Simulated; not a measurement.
# V_Al-V_N (−1) in a 54-atom cell of AlN (F-43m), part 2 of 2

Wanted: the geometry of V_Al-V_N at charge −1 in AlN (F-43m), and the states that it brings. We take a cell of 54 host atoms with 1 Al and 1 N taken out.

Plane-wave PAW DFT, r2SCAN; relaxation and single points of a defect supercell at fixed charge in a uniform background.

So far: Set-up; Relaxation, r2SCAN.

**3. Single point**

Level of this step: plane-wave PAW DFT, r2SCAN; single point of a charged defect supercell on the structure relaxed with r2SCAN; PAW set soft_1.

The relaxed structure is kept and the sampling changed to a 2×2×2 shifted mesh. This run also reports how far each state near the gap is spread, and the spin density at the nuclei.

The sampling is now a 2×2×2 shifted mesh.

qm1_M1.point/input.yaml

```yaml
crystal:
  checkpoint: "../qm1_M1.relax.run"
  host: checkpoint
total_charge: -1
basis:
  ecutwfc: 500
  xc_grid: 2
hamiltonian:
  xc: r2scan
  pseudopotentials: { kind: paw, paw: { folder: soft_1 } }
kpoints:
  mp_grid: { grid: [2, 2, 2], shift: [0.5, 0.5, 0.5] }
magnetization:
  spin_polarized: true
  initial_magnetization: 1
  spin_locking: { lock_magnetization: hard }
scf:
  occupations: { method: fermi_dirac, width: 0.01 }
  max_iter: 80
output:
  forces: true
  eigenvalues: true
  charged_corrections:
    epsilon: 4.64
    static_epsilon: 8.51
    defect_position: [0.375, 0.541667, 0.708333]
  eigenstates: { localisation: true }
  populations: true
  efg: {}
checkpoint:
  read: "../qm1_M1.relax.run"
  write: "../qm1_M1.point.run"
  compress: false
  write_wavefunctions: false
  write_every: 100000
```

The run is started by

```console
$ dft run input.yaml --threads 4 --pin off --max-ram 7536MiB --backend cpu --events-out ev --progress --plain --runs-dir out
```

Numbers of over 12 decimals in the logs are rounded to 6 here.

Log:

```text
[...]
crystal.checkpoint: the structure is that of <dir>, a `relax` run, at its step 12: its result, under r2scan at a charge of -1 e; 52 atoms read, 0 with a starting moment; crystal.structure_sha256 for this input is
[...]
Crystal: 52 atoms, lattice volume = 563.102 Å³
Basis set: ecut = 500 eV, 14331 PW (Γ), exchange–correlation on 144×144×144 points (8 copies of the dense FFT grid, shifted against one another)
Bands: 157, of which v1, the nominal top of the filled ones, is band 105 counted from 1 (104 counted from 0)
Symmetry: 1 space group operations
[...]
k-points: 4 of 8 (time reversal used)
[...]
Stability of the state it starts from, as read at its close in the collinear treatment: not read, because the mixer in use, unlike msr1, does not test its closes by its own steps (another_mixer); its run was given moments
Starting moments: Σ|m| = 1 μB on 52 of 52 sites; this step starts from the density that it was given
[...]
SCF iter  16: F=-24123.476724 eV  HF=-24123.476724 eV  |F-HF|=1.46e-11  |Δ(HF+E_count)|=   1.83e-9  Δρ=3.01e-7 (↑2.54e-7 ↓3.01e-7)  dr2=1.35e-9  dr2_τ=1.27e-11  dr2_m=5.79e-11  M=1.000 μB ∫|m|=1.156 μB  ethr=5.73e-12  ⟨swp⟩=3.0  Hψ=2425  notcnv=0
SCF 1 converged in 16 iterations: F = -24123.476724 eV  dr2 = 1.35e-9
[...]
this state was not tested for a lower state beside it, because the mixer in use, unlike msr1, does not test its closes by its own steps (another_mixer; see scf.mixing.algorithm and scf.lower_state_search)
SCF converged after 16 iterations
Magnetization: 1.0000 μB (105.0000 up, 104.0000 down)
Absolute magnetization: 1.1585 μB (∫|ρ↑−ρ↓|, with the PAW one-centre terms)
[...]
Per-site moments (μB) at R_I (Å): [(9.730775175790424e-6, 0.778184), (-2.6561022376487543e-5, 0.779495), (8.038779333071404e-6, 0.777964), [... 49 left out ...]
Free energy (F): -24123.476724 eV
[...]
Internal energy: -24123.476667 eV  (E = F + TS)
E sigma→0 (E₀):  -24123.476696 eV
Entropy (-TS):   -0.000057 eV (-0.001 meV/atom)
Fermi energy:    7.792839 (↑ 8.968832, ↓ 7.792839) eV
[...]
--- Forces (eV/Å), atoms counted from 1 ---
  atom   1  Al     0.05883380     0.03576392     0.01790250
  atom   2  N     -0.06256803    -0.05482246    -0.04034033
  [... 5 atoms left out ...]
  atom   8  N     -0.03012156     0.06790824    -0.02642923
  [... 9 atoms left out ...]
  atom  18  N     -0.08175398     0.04220057     0.04674714
  [... 6 atoms left out ...]
  atom  25  Al    -0.06645853     0.02001377    -0.07907820
  [... 3 atoms left out ...]
  atom  29  Al     0.00139528     0.03882169    -0.00519429
  atom  30  Al     0.20966168     0.15550651    -0.24267012
  [... 2 atoms left out ...]
  atom  33  N      0.03505729     0.04869193    -0.07766755
  atom  34  N     -0.13533961    -0.08460902    -0.13865641
  [... 10 atoms left out ...]
  atom  45  Al    -0.07312036     0.01939074    -0.04083306
  [... 3 atoms left out ...]
  atom  49  Al     0.00532297    -0.28561107     0.00632104
  [... 1 atom left out ...]
  atom  51  Al    -0.23316856     0.15694433     0.22446126
  [... 1 atom left out ...]
  max |Σ_I F_I| component: 2.67e-3 eV/Å
--- PAW observables at the nuclei: V_zz in 10²¹ V/m², potentials from the cell's mean, atoms counted from 1 ---
  [... 14 lines on atoms farther from the defect left out ...]
  atom   8  N  V_zz =    +1.061278   η = 0.4482   by run symmetry: allowed
            electrostatic potential = -515.749308 V   contact ρ = 1411.165020 e/Å³   contact ρ_s (e/Å³): all electrons -0.005962, valence -0.004679
  [... 18 lines on atoms farther from the defect left out ...]
  atom  18  N  V_zz =    +5.566197   η = 0.0239   by run symmetry: allowed
[...]
atom  25  Al V_zz =    +2.282077   η = 0.3061   by run symmetry: allowed
[...]
atom  29  Al V_zz =    +2.416684   η = 0.3198   by run symmetry: allowed
[...]
atom  30  Al V_zz =    -2.405232   η = 0.2040   by run symmetry: allowed
[...]
atom  33  N  V_zz =    +1.573060   η = 0.1584   by run symmetry: allowed
[...]
atom  34  N  V_zz =    -0.376200   η = 0.5462   by run symmetry: allowed
[...]
atom  45  Al V_zz =    +2.165996   η = 0.2045   by run symmetry: allowed
[...]
atom  49  Al V_zz =    -1.925289   η = 0.2715   by run symmetry: allowed
[...]
atom  51  Al V_zz =    -2.507065   η = 0.0668   by run symmetry: allowed
[...]
--- Charged-cell corrections in eV (Makov–Payne, q = -1.000 e, ε = 4.640 of the electrons, 8.510 with the ions) ---
[...]
E_corr1          = +0.542727  (monopole, q²α_M/2εL)
  F Makov-Payne    = n/a  (the rows are of the electrons' constant alone; dft place-levels tells what screens the charge)
[...]
--- Band table (eV; the first three rows and the last of 8) ---
[...]
[... further k-points left out ...]
--- Löwdin populations: 52 sites ---
  site symbol       q [e]    m [muB]
     0     Al      1.8971     0.0002
     1      N      6.0537    -0.0000
  [... 5 atoms left out ...]
     7      N      6.0458     0.0011
  [... 9 atoms left out ...]
    17      N      5.8806     0.5524
  [... 6 atoms left out ...]
    24     Al      2.1374     0.0038
  [... 3 atoms left out ...]
    28     Al      2.1269     0.0051
    29     Al      1.9075    -0.0054
  [... 2 atoms left out ...]
    32      N      6.0041     0.2483
    33      N      6.0549     0.1278
  [... 10 atoms left out ...]
    44     Al      2.1413     0.0026
  [... 3 atoms left out ...]
    48     Al      1.9094    -0.0085
  [... 1 atom left out ...]
    50     Al      1.9076    -0.0046
  [... 1 atom left out ...]
  spilling = 0.008319 (of n_electrons = 209.000000)
```

Wall time 2.1 min (4 threads of Arm Neoverse V1, shared host); peak memory 2.8 GiB; 7.9 min of CPU time.

In the SCF lines HF is the Harris–Foulkes energy and dr2 the Hartree energy of the density residual, in eV; the loop may stop once dr2 is under the threshold and the program's other checks hold. Hψ counts applications of the Hamiltonian.

Under r2SCAN at a 2×2×2 shifted mesh the largest force component on this structure is 0.29 eV/Å, so it isn't at rest in these settings.

States next to the filling edge at the first k-point, on the run's own zero (eigenstates.tsv). The participation number counts the atoms that a state is spread over, of 52; bands count from 0.

```
spin  band  energy (eV)  occupation  participation  largest share on  share
down    98        6.030        1.00           15.1               N33   0.17
down    99        6.104        1.00           22.8               N34   0.12
down   100        6.148        1.00           14.4               N34   0.19
down   101        6.427        1.00            6.9               N34   0.27
down   102        7.026        1.00           10.7              Al45   0.16
down   103        7.671        1.00            4.5               N34   0.42
down   104        8.053        0.00            3.6               N18   0.43
down   105       10.836        0.00           16.1              Al45   0.13
down   106       11.204        0.00           17.9              Al29   0.13
down   107       11.409        0.00           47.0               Al9   0.04
down   108       11.608        0.00           43.6              Al29   0.05
  up    99        5.979        1.00           14.8               N33   0.16
  up   100        6.089        1.00           18.0               N34   0.16
  up   101        6.107        1.00           20.9               N34   0.13
  up   102        6.742        1.00            9.0               N34   0.26
  up   103        7.007        1.00            6.6               N33   0.35
  up   104        7.303        1.00            6.2               N34   0.34
  up   105       10.822        0.00           15.8              Al45   0.13
  up   106       11.177        0.00           16.8              Al29   0.14
  up   107       11.396        0.00           47.0               Al9   0.04
  up   108       11.592        0.00           44.1              Al29   0.04
  up   109       11.621        0.00           39.8              Al25   0.06
```

Under r2SCAN at the first k-point of a 2×2×2 shifted mesh, the highest filled state is spin down, spread over 5 of 52 atoms, and the lowest empty one, 0.38 eV above it, is spin down, spread over 4 of 52 atoms.

Valence electrons by atom (Löwdin), nearest atoms first, with the excess over far atoms of the same element, which can also hold differences between inequivalent host sites (the log counts sites from 0):

```
atom  distance from the centre (Å)  electrons  excess
Al45                          2.33      2.141   0.243
Al25                          2.34      2.137   0.239
Al29                          2.35      2.127   0.229
 N34                          2.53      6.055  -0.001
 N33                          2.54      6.004  -0.052
 N18                          2.59      5.881  -0.175
Al51                          3.19      1.908   0.010
Al49                          3.19      1.909   0.011
```

The largest moments in the atoms' spheres: N18 0.37, N33 0.17, N34 0.08, N48 0.05, N52 0.03, N40 0.02 μB.

Isotropic hyperfine couplings from the contact spin densities (Fermi contact term with core polarisation, no dipolar part), the largest:

```
atom  isotope  distance from the centre (Å)  contact spin density (e/Å³)  A (MHz)
 N18      14N                          2.59                        0.579     27.7
Al13     27Al                          3.22                       -0.141    -24.4
Al17     27Al                          3.24                       -0.129    -22.3
 Al5     27Al                          3.91                       -0.127    -22.0
 N33      14N                          2.54                        0.278     13.3
Al49     27Al                          3.19                      -0.0647    -11.2
Al32     27Al                          3.22                      -0.0624    -10.8
Al21     27Al                          3.88                      -0.0588    -10.2
Al29     27Al                          2.35                       0.0424      7.3
 N34      14N                          2.53                        0.131      6.3
```

From the caveats of place-levels on the r2SCAN run of this state at a 2×2×2 shifted mesh, each cut to its opening words:

- charge −1 (1 μB): it parts from the run at its places by a charge that spreads by about 1.8 Å along one vector (1.3 Å or more is wide), by its potential at epsilon 4.64, taken [...]
- charge −1 (1 μB): the host's ions (past the first shell or, of a walk that freed a part, those that it held) aren't shown at rest: they stand up to 0.061 Å off their sites, 0.81 [...]
- charge −1 (1 μB): the far atoms show a dipole or second moment of the defect's charge, for which the correction takes or leaves out 0.416 eV: further moments aren't read, and [...]
- charge −1 (1 μB): its displacements don't fall off away from the defect: farther atoms stand 0.011 Å off the host's places
- charge −1 (1 μB): flagged: stability check not made

**4. What came out**

- charge: −1
- total moment: 1.00 μB, locked in the input
- energy gained in the first finished relaxation of this state as set up: 2.54 eV, from the randomly displaced start
- largest displacement from the ideal sites: 0.22 Å
- atoms nearest to the centre: Al 2.33, Al 2.34, Al 2.35, N 2.53, N 2.54, N 2.59 Å
- correction by place-levels, image charge and alignment (r2SCAN): 0.80 eV
- highest filled state at the first k-point: spin down, spread over 5 of 52 atoms
- lowest empty state at the first k-point: 0.38 eV above it, spin down, spread over 4 of 52 atoms
- largest moment in an atom's sphere: 0.37 μB on N18

In words: At charge −1 the cell relaxes by 2.54 eV from its start (a figure that depends in part on that start) in its first finished relaxation; after the last one (r2SCAN) atoms stand up to 0.22 Å from the ideal sites; at the first k-point the highest filled state is spread over 5 of 52 atoms and the lowest empty one lies 0.38 eV above it. place-levels (r2SCAN) holds charge −1 at 1 μB, and puts (0/−1) at 1.87 eV and (−1/−2) at 2.45 eV above the valence top, with a gap of 3.92 eV. The energy fell by 2.537 eV from the randomly displaced start; against the sites as typed, N18 ends farthest off, by 0.22 Å, once the mean shift is taken out. Against a neutral run at the same places, place-levels reads the difference in charge as wide (1.80 Å where it is widest against the cell, wide from 1.31 Å); the carrier so read can be that of either run. What this leaves open: r2SCAN makes the gap too small and tends to spread out bound carriers; force components of up to 0.29 eV/Å remain in a run at the final settings.

[Logs are printed without paths, hosts, clocks, repeated set-up lines and the standing remarks that a program may print on its own settings, such as how far it seeks lower states.]

[Hosts, paths, dates, database ids (printed as entryN), source tags and the programs' standing remarks are cut or masked in the printed files.]

[A defect's name tells the site on which it was built; relaxed atoms can leave that site.]

[For some hosts the program warned that the k-mesh of the response run may be too coarse for force constants and the static dielectric constant; such warnings are not shown here.]
